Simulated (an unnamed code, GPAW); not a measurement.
## Dielectric function and optical constants of NaTaO2 (model structure)

Aim: the dielectric function of NaTaO2 (model structure), and the optical constants that follow from it. The structure is a model built here, which may or may not match a known phase. It was built so: All Li replaced by Na and V replaced by Ta in the R-3m structure of LiVO2. The cell is first relaxed with the unnamed code.

Calculated with GPAW 26.7.0; DFT, revPBE, plane-wave PAW (GPAW data sets), scalar-relativistic, RPA, optical limit.

Most raw output is cut from this account.

**1. The structure**

Symmetry: R-3m, No. 166, trigonal system. The conventional cell has a = 3.177 Å, b = 3.177 Å, c = 16.544 Å, α = 90.00°, β = 90.00°, γ = 120.00°. Nearest to Ta lie 6 O at 2.22 Å. Na has 6 O at 2.38 Å nearest. Nearest to O lie 3 Ta at 2.22 Å and 3 Na at 2.38 Å. All Li replaced by Na and V replaced by Ta in the R-3m structure of LiVO2. Farther neighbours and most contacts between anions are not listed.

**2. Relaxation**

The structure was built or cut out here, so it is relaxed before any spectrum is computed.

This step: DFT, revPBE, plane-wave PAW, default files, scalar-relativistic, relaxation (unnamed code).

input.yaml reads:

```yaml
crystal:
  lattice:
    - [1.5886819, 0.91722592, 5.51468725]
    - [-1.5886819, 0.91722592, 5.51468725]
    - [0.0, -1.83445185, 5.51468725]
  atoms:
    - { symbol: Ta, position: [0.5, 0.5, 0.5] }
    - { symbol: Na, position: [0.0, 0.0, 0.0] }
    - { symbol: O, position: [0.7582, 0.7582, 0.7582] }
    - { symbol: O, position: [0.2418, 0.2418, 0.2418] }
kpoints:
  mp_grid: { grid: [8, 8, 8] }
scf:
  occupations: { method: fermi_dirac, width: 0.05 }
hamiltonian:
  xc: revpbe
output:
  forces: true
  stress: true
relax:
  f_tol: 0.02
  max_steps: 50
  cell: {}
```

Command:

```
$ dft run input.yaml --threads 1 --pin off --max-ram 4096MiB --backend cpu --events-out ev --progress --plain --runs-dir out
```

Run time: 28 s. Hardware: 1 thread of Arm Neoverse V2, shared host; peak memory 0.36 GiB.

Relaxation path:

| step | energy less that of the first step (eV) | largest force component (eV/Å) | pressure (GPa) | volume (Å³) |
| --- | --- | --- | --- | --- |
| 1 | 0.0000 | 0.1586 | -6.81 | 48.22 |
| 2 | -0.3249 | 0.4165 | -0.52 | 46.25 |
| 3 | -0.4120 | 0.3915 | 0.94 | 44.94 |
| 4 | -0.4244 | 0.0731 | -0.01 | 45.64 |
| 5 | -0.4269 | 0.0147 | -0.03 | 45.58 |
| 6 | -0.4269 | 0.0004 | 0.01 | 45.59 |
| 7* | -0.4375 | 0.0012 | 0.24 | 45.59 |
| 8 | -0.4383 | 0.0001 | 0.04 | 45.70 |
| 9 | -0.4382 | 0.0001 | 0.00 | 45.71 |
| 10* | -0.4386 | 0.0003 | 0.01 | 45.71 |

Relaxation steps marked * repeat the geometry before them on a plane-wave basis chosen anew for their cell, so energy and pressure can jump there.

Forces are held to the 12 operations that the run works with; a distortion that breaks them can't arise in this run.

| conventional cell, symmetrised | before | after | change |
| --- | --- | --- | --- |
| a (Å) | 3.177 | 2.952 | -7.1 % |
| b (Å) | 3.177 | 2.952 | -7.1 % |
| c (Å) | 16.544 | 18.170 | +9.8 % |
| volume (Å³/atom) | 12.05 | 11.43 | -5.2 % |

The atoms that moved most (Å, as changes of fractional coordinates times the final cell):

| atom | dx | dy | dz | length |
| --- | --- | --- | --- | --- |
| O4 | 0.000 | 0.000 | 0.024 | 0.024 |
| O3 | 0.000 | 0.000 | -0.024 | 0.024 |

The relaxed structure:

```
Ta Na O
1.0
     1.47607    0.85221    6.05669
    -1.47607    0.85221    6.05669
     0.00000   -1.70442    6.05669
Ta Na O
1 1 2
Direct
  0.50000 0.50000 0.50000
  0.00000 0.00000 0.00000
  0.75689 0.75689 0.75689
  0.24311 0.24311 0.24311
```

The relaxation ends with a largest force component of 3.0e-4 eV/Å and a pressure of 0.01 GPa.

**3. Ground state**

The self-consistent density comes first; it also tells whether there is a gap, which decides the occupations and the need for a Drude term.

This step: DFT, revPBE, plane-wave PAW (GPAW data sets), scalar-relativistic, ground state (GPAW 26.7.0).

gs.py reads:

```python
from ase import Atoms
from ase.dft.bandgap import bandgap
from gpaw import GPAW, PW, FermiDirac

atoms = Atoms(['Ta', 'Na', 'O', 'O'],
              cell=[[1.47606788, 0.85220818, 6.05669110],
                    [-1.47606788, 0.85220818, 6.05669110],
                    [0.00000000, -1.70441637, 6.05669110]],
              scaled_positions=[[0.50000000, 0.50000000, 0.50000000],
                                [1.00000000, 1.00000000, 1.00000000],
                                [0.75689209, 0.75689209, 0.75689209],
                                [0.24310791, 0.24310791, 0.24310791]],
              pbc=[True, True, True])
atoms.calc = GPAW(mode=PW(450), xc='revPBE', kpts={'size': (9, 9, 9), 'gamma': True},
                  occupations=FermiDirac(0.05), maxiter=150, txt='gs.txt')
print('energy (eV)', atoms.get_potential_energy())
print('Fermi level (eV)', atoms.calc.get_fermi_level())
print('valence electrons', atoms.calc.get_number_of_electrons())
print('gap (eV)', bandgap(atoms.calc, output=None)[0])
print('direct gap (eV)', bandgap(atoms.calc, direct=True, output=None)[0])
atoms.calc.write('gs.gpw')
```

Command:

```
$ OMP_NUM_THREADS=1 python gs.py
```

Read-outs, printed or worked out from the files:

| Property | Result |
| --- | --- |
| energy | -26.37 eV |
| Fermi energy | 8.884 eV |
| electrons | 32 |

There are states at the Fermi level within the smearing, so the occupations stay smeared and the carriers get a Drude term.

**4. Bands for the response**

The response needs many more empty bands than the density does.

This step: DFT, revPBE, plane-wave PAW (GPAW data sets), scalar-relativistic, bands at fixed density (GPAW 26.7.0).

nscf.py reads:

```python
from ase.dft.bandgap import bandgap
from gpaw import GPAW, FermiDirac

calc = GPAW('gs.gpw').fixed_density(kpts={'size': (12, 12, 12), 'gamma': True}, nbands=46, convergence={'bands': 40},
                                    occupations=FermiDirac(0.05), txt='nscf.txt')
print('gap (eV)', bandgap(calc, output=None)[0])
print('direct gap (eV)', bandgap(calc, direct=True, output=None)[0])
calc.write('full.gpw', mode='all')
```

Command:

```
$ OMP_NUM_THREADS=1 python nscf.py
```

**5. Dielectric function, RPA**

Local fields let the induced charge screen the field inside the cell, which as a rule lowers ε, most along directions where the density is uneven.

This step: DFT, revPBE, plane-wave PAW (GPAW data sets), scalar-relativistic, RPA, optical limit (GPAW 26.7.0).

df.py reads:

```python
from gpaw.response.df import DielectricFunction

df = DielectricFunction('full.gpw', frequencies={'type': 'nonlinear', 'domega0': 0.03, 'omega2': 8},
                        ecut=30,
                        eta=0.1,
                        nbands=40,
                        rate=0.2,
                        txt='df.txt')
for direction in ['x', 'z']:
    df.get_dielectric_function(xc='RPA', direction=direction, filename=f'df_{direction}.csv')
```

Command:

```
$ OMP_NUM_THREADS=1 python df.py
```

Read-outs, printed or worked out from the files:

* centre of weight of the strongest loss peak in the window: 23.81 eV

Some rows of df_x.csv (energy; Re and Im without local fields; Re and Im with them):

```text
0.000000, 1214.155180, 0.000000, 1214.113334, 0.000000
0.651243, -109.316066, 116.497279, -109.346998, 116.518443
1.347938, -31.720645, 14.863239, -31.754071, 14.869613
2.095014, -10.579522, 2.840783, -10.614530, 2.841858
2.898142, -3.058529, 1.390942, -3.095616, 1.390978
3.763875, 0.780081, 1.102366, 0.730757, 1.096403
4.699832, 1.558995, 1.705329, 1.527528, 1.707116
5.714917, 3.227340, 1.828312, 3.182952, 1.833680
6.819608, 4.030585, 3.139405, 3.958608, 3.133270
8.026317, 2.323074, 5.839772, 2.235831, 5.726539
9.349861, -0.358580, 4.931965, -0.317004, 4.816018
10.808071, -1.525079, 1.676600, -1.517513, 1.668598
12.422601, 0.090417, 0.953629, 0.075735, 0.928007
14.220012, 0.254136, 1.466110, 0.267520, 1.423612
16.233242, 0.688729, 1.933676, 0.832343, 1.793323
18.503643, 0.047700, 1.090768, 0.132589, 1.136315
21.083856, 0.593424, 0.784477, 0.661702, 0.808369
24.041937, 0.307297, 0.526430, 0.260100, 0.597074
27.467452, 0.556791, 0.325964, 0.494466, 0.388314
```

The Im ε has structure finer than the step of the table below, so its rows give means over 1 eV, whole bins alone (the curve runs from 0.619 to 29.9 eV). Peaks (eV: height): E ∥ x 4.1: 2.61, 6.4: 3.74, 8.3: 5.90, 8.6: 5.89, 9.2: 5.85, 9.7: 6.13, 16.3: 1.85; E ∥ z 3.0: 1.52, 7.8: 1.64, 10.2: 3.81, 12.3: 3.28, 13.5: 2.63, 17.9: 1.67, 22.7: 1.38.

Sum at mesh points, not converged in k. Im ε against photon energy; means over each step:

| photon energy (eV) | E ∥ x | E ∥ z |
| --- | --- | --- |
| 2 | 4.12 | 0.291 |
| 3 | 1.59 | 0.975 |
| 4 | 1.74 | 0.600 |
| 5 | 1.61 | 0.647 |
| 6 | 2.42 | 0.611 |
| 7 | 4.13 | 1.16 |
| 8 | 5.43 | 1.39 |
| 9 | 5.40 | 2.32 |
| 10 | 4.02 | 3.45 |
| 11 | 1.56 | 3.13 |
| 12 | 1.10 | 2.92 |
| 13 | 1.19 | 2.38 |
| 14 | 1.44 | 2.16 |
| 15 | 1.18 | 1.35 |
| 16 | 1.51 | 1.34 |
| 17 | 1.49 | 1.53 |
| 18 | 1.25 | 1.43 |
| 19 | 0.966 | 1.04 |
| 20 | 0.757 | 0.742 |
| 21 | 0.793 | 0.898 |
| 22 | 1.02 | 1.08 |
| 23 | 0.983 | 1.25 |
| 24 | 0.633 | 0.998 |
| 25 | 0.531 | 1.02 |
| 26 | 0.575 | 0.763 |
| 27 | 0.462 | 0.650 |
| 28 | 0.385 | 0.529 |
| 29 | 0.366 | 0.450 |

Values under 1 per cm are given as 1; sum at mesh points, not converged in k. The absorption coefficient by photon energy:

| photon energy (eV) | E ∥ x (1/cm) | E ∥ z (1/cm) |
| --- | --- | --- |
| 1 | 7.7e5 | 51956 |
| 2 | 7.2e5 | 10888 |
| 3 | 5.0e5 | 1.2e5 |
| 4 | 3.2e5 | 55942 |
| 5 | 2.6e5 | 85035 |
| 6 | 3.7e5 | 77651 |
| 7 | 5.8e5 | 2.1e5 |
| 8 | 1.1e6 | 3.1e5 |
| 9 | 1.4e6 | 4.8e5 |
| 10 | 1.9e6 | 9.2e5 |
| 11 | 1.3e6 | 1.2e6 |
| 12 | 9.7e5 | 1.1e6 |
| 13 | 8.6e5 | 1.2e6 |
| 14 | 1.1e6 | 1.4e6 |
| 15 | 8.5e5 | 1.0e6 |
| 16 | 1.0e6 | 8.8e5 |
| 17 | 1.4e6 | 1.2e6 |
| 18 | 1.3e6 | 1.4e6 |
| 19 | 1.2e6 | 1.2e6 |
| 20 | 9.2e5 | 7.3e5 |
| 21 | 9.1e5 | 9.1e5 |
| 22 | 1.3e6 | 1.1e6 |
| 23 | 1.4e6 | 1.4e6 |
| 24 | 1.1e6 | 1.3e6 |
| 25 | 9.0e5 | 1.5e6 |
| 26 | 1.0e6 | 1.2e6 |
| 27 | 9.0e5 | 1.2e6 |
| 28 | 7.2e5 | 9.4e5 |
| 29 | 6.8e5 | 7.8e5 |

The loss function −Im 1/ε at q → 0 has structure finer than the step of the table below, so its rows give means over 0.5 eV, whole bins alone (the curve runs from 0.619 to 29.9 eV). Peaks (eV: height): E ∥ x 3.64: 1.05, 12.42: 1.07, 14.49: 0.784, 19.81: 1.17, 23.89: 1.42, 27.12: 1.18; E ∥ z 0.78: 0.275, 14.96: 0.764, 19.21: 0.955, 27.29: 1.14.

Sum at mesh points, not converged in k. Loss function −Im 1/ε at q → 0 against energy loss; means over each step:

| energy loss (eV) | E ∥ x | E ∥ z |
| --- | --- | --- |
| 1.0 | 0.00801 | 0.221 |
| 1.5 | 0.0128 | 0.0607 |
| 2.0 | 0.0216 | 0.0240 |
| 2.5 | 0.0540 | 0.0378 |
| 3.0 | 0.174 | 0.111 |
| 3.5 | 0.639 | 0.0797 |
| 4.0 | 0.396 | 0.0561 |
| 4.5 | 0.399 | 0.0714 |
| 5.0 | 0.257 | 0.0619 |
| 5.5 | 0.161 | 0.0570 |
| 6.0 | 0.122 | 0.0431 |
| 6.5 | 0.139 | 0.0634 |
| 7.0 | 0.117 | 0.0799 |
| 7.5 | 0.145 | 0.0876 |
| 8.0 | 0.153 | 0.0966 |
| 8.5 | 0.172 | 0.0872 |
| 9.0 | 0.183 | 0.110 |
| 9.5 | 0.181 | 0.130 |
| 10.0 | 0.183 | 0.158 |
| 10.5 | 0.268 | 0.204 |
| 11.0 | 0.432 | 0.266 |
| 11.5 | 0.663 | 0.273 |
| 12.0 | 0.873 | 0.270 |
| 12.5 | 0.933 | 0.337 |
| 13.0 | 0.723 | 0.387 |
| 13.5 | 0.618 | 0.368 |
| 14.0 | 0.607 | 0.444 |
| 14.5 | 0.752 | 0.551 |
| 15.0 | 0.683 | 0.693 |
| 15.5 | 0.588 | 0.601 |
| 16.0 | 0.507 | 0.447 |
| 16.5 | 0.524 | 0.480 |
| 17.0 | 0.668 | 0.507 |
| 17.5 | 0.736 | 0.560 |
| 18.0 | 0.770 | 0.584 |
| 18.5 | 0.866 | 0.726 |
| 19.0 | 0.995 | 0.843 |
| 19.5 | 1.11 | 0.844 |
| 20.0 | 1.04 | 0.728 |
| 20.5 | 0.949 | 0.540 |
| 21.0 | 0.750 | 0.476 |
| 21.5 | 0.710 | 0.514 |
| 22.0 | 0.739 | 0.513 |
| 22.5 | 0.777 | 0.506 |
| 23.0 | 0.962 | 0.623 |
| 23.5 | 1.19 | 0.721 |
| 24.0 | 1.39 | 0.777 |
| 24.5 | 1.30 | 0.722 |
| 25.0 | 1.12 | 0.777 |
| 25.5 | 0.992 | 0.955 |
| 26.0 | 1.08 | 1.04 |
| 26.5 | 1.14 | 0.991 |
| 27.0 | 1.14 | 1.07 |
| 27.5 | 1.00 | 1.06 |
| 28.0 | 0.902 | 0.924 |
| 28.5 | 0.780 | 0.935 |
| 29.0 | 0.731 | 0.764 |
| 29.5 | 0.667 | 0.676 |

The Im ε, E ∥ x has structure finer than the step of the table below, so its rows give means over 1 eV, whole bins alone (the curve runs from 0.619 to 29.9 eV). Peaks (eV: height): without local fields 4.1: 2.63, 6.4: 3.75, 8.6: 6.02, 9.2: 6.03, 9.6: 6.24, 16.3: 1.94; with local fields 4.1: 2.61, 6.4: 3.74, 8.3: 5.90, 8.6: 5.89, 9.2: 5.85, 9.7: 6.13, 16.3: 1.85.

Sum at mesh points, not converged in k. Table of Im ε, E ∥ x by photon energy; means over each step:

| photon energy (eV) | without local fields | with local fields |
| --- | --- | --- |
| 2 | 4.12 | 4.12 |
| 3 | 1.59 | 1.59 |
| 4 | 1.75 | 1.74 |
| 5 | 1.60 | 1.61 |
| 6 | 2.42 | 2.42 |
| 7 | 4.15 | 4.13 |
| 8 | 5.52 | 5.43 |
| 9 | 5.53 | 5.40 |
| 10 | 4.06 | 4.02 |
| 11 | 1.58 | 1.56 |
| 12 | 1.13 | 1.10 |
| 13 | 1.24 | 1.19 |
| 14 | 1.49 | 1.44 |
| 15 | 1.25 | 1.18 |
| 16 | 1.62 | 1.51 |
| 17 | 1.51 | 1.49 |
| 18 | 1.25 | 1.25 |
| 19 | 0.935 | 0.966 |
| 20 | 0.728 | 0.757 |
| 21 | 0.769 | 0.793 |
| 22 | 0.952 | 1.02 |
| 23 | 0.842 | 0.983 |
| 24 | 0.553 | 0.633 |
| 25 | 0.476 | 0.531 |
| 26 | 0.462 | 0.575 |
| 27 | 0.373 | 0.462 |
| 28 | 0.318 | 0.385 |
| 29 | 0.310 | 0.366 |

The reflectivity at normal incidence has structure finer than the step of the table below, so its rows give means over 1 eV, whole bins alone (the curve runs from 0.619 to 29.9 eV). Peaks (eV: height): E ∥ x 10.2: 47.8; E ∥ z 2.7: 11.5, 10.2: 19.2, 12.3: 19.8, 14.0: 17.6, 18.0: 13.4, 23.3: 8.96, 25.1: 9.58.

Sum at mesh points, not converged in k. The reflectivity at normal incidence by photon energy; means over each step:

| photon energy (eV) | E ∥ x (%) | E ∥ z (%) |
| --- | --- | --- |
| 2 | 85.2 | 7.86 |
| 3 | 62.5 | 9.21 |
| 4 | 14.3 | 7.80 |
| 5 | 8.53 | 8.10 |
| 6 | 14.4 | 9.42 |
| 7 | 20.8 | 11.0 |
| 8 | 26.5 | 11.7 |
| 9 | 31.0 | 14.9 |
| 10 | 44.3 | 18.1 |
| 11 | 39.9 | 17.1 |
| 12 | 22.0 | 16.7 |
| 13 | 9.86 | 15.2 |
| 14 | 12.1 | 16.5 |
| 15 | 8.67 | 11.4 |
| 16 | 9.76 | 7.28 |
| 17 | 14.5 | 9.72 |
| 18 | 13.5 | 10.9 |
| 19 | 13.0 | 9.23 |
| 20 | 8.26 | 4.57 |
| 21 | 5.31 | 4.00 |
| 22 | 7.45 | 5.37 |
| 23 | 11.6 | 8.32 |
| 24 | 10.6 | 7.41 |
| 25 | 5.92 | 8.42 |
| 26 | 5.84 | 7.81 |
| 27 | 5.44 | 6.70 |
| 28 | 3.58 | 4.55 |
| 29 | 2.60 | 3.09 |

Optical constants at common wavelengths, from n + ik = √ε:

| wavelength (nm) | n x | k x | R (%) x | 1/α x | n z | k z | R (%) z | 1/α z |
| --- | --- | --- | --- | --- | --- | --- | --- | --- |
| 1550 | 2.97 | 9.627 | 89.0 | 13 nm | 1.51 | 0.691 | 10.9 | 179 nm |
| 800 | 0.80 | 4.963 | 88.5 | 13 nm | 1.66 | 0.119 | 6.3 | 536 nm |
| 450 | 0.35 | 2.101 | 77.6 | 17 nm | 1.96 | 0.302 | 11.4 | 119 nm |
| 405 | 0.54 | 1.588 | 55.9 | 20 nm | 1.72 | 0.414 | 9.1 | 78 nm |
| 365 | 0.52 | 1.209 | 44.9 | 24 nm | 1.71 | 0.227 | 7.6 | 128 nm |
| 248 | 1.54 | 0.524 | 8.5 | 38 nm | 1.80 | 0.168 | 8.4 | 118 nm |
| 193 | 2.08 | 0.895 | 19.2 | 17 nm | 1.95 | 0.237 | 11.0 | 65 nm |

A polished face would reflect 46 % of daylight and look light grey (CIE x = 0.321, y = 0.335 under D65).

**6. What came out**

* centre of weight of the strongest loss peak in the window, first axis: 23.8 eV

In words: At this level (revPBE, RPA) NaTaO2 is a metal. The mesh is too coarse to trust the carriers' weight, the reflectivity or the colour to better than tens of per cent. The cell shrank by 5.2 % in volume. A polished face would reflect 46 % of daylight and look light grey (CIE x = 0.321, y = 0.335 under D65). The carriers' damping of 0.2 eV is typed, not computed; it shapes the response at the lowest energies. The run has no spin polarisation; magnetic order or correlation, untested here, could change the spectrum. Spin-orbit coupling is left out although heavy atoms are present. In this version of GPAW the matrix elements of the optical limit are incomplete, which can lower ε − 1 by up to a tenth where first-row anions or d states rule, and shift it by more in d metals. GPAW's carrier term has the form −ωp²/(ω + i·rate)², which damps like twice the rate and fails at low energy, so the curves leave the lowest energies out. The sum runs over mesh points 0.21 Å⁻¹ apart with no interpolation, so peaks are partly noise of the mesh, and the Drude plasma energy, a sum over the Fermi surface, isn't converged.

[Machine, clock and banner lines and Python warnings are left out of the logs.]

[Logs are printed without paths, hosts, clocks, repeated set-up lines and the standing remarks that a program may print on its own settings, such as how far it seeks lower states.]

[Hosts, paths, dates, database ids (printed as entryN), source tags and the programs' standing remarks are cut or masked in the printed files.]
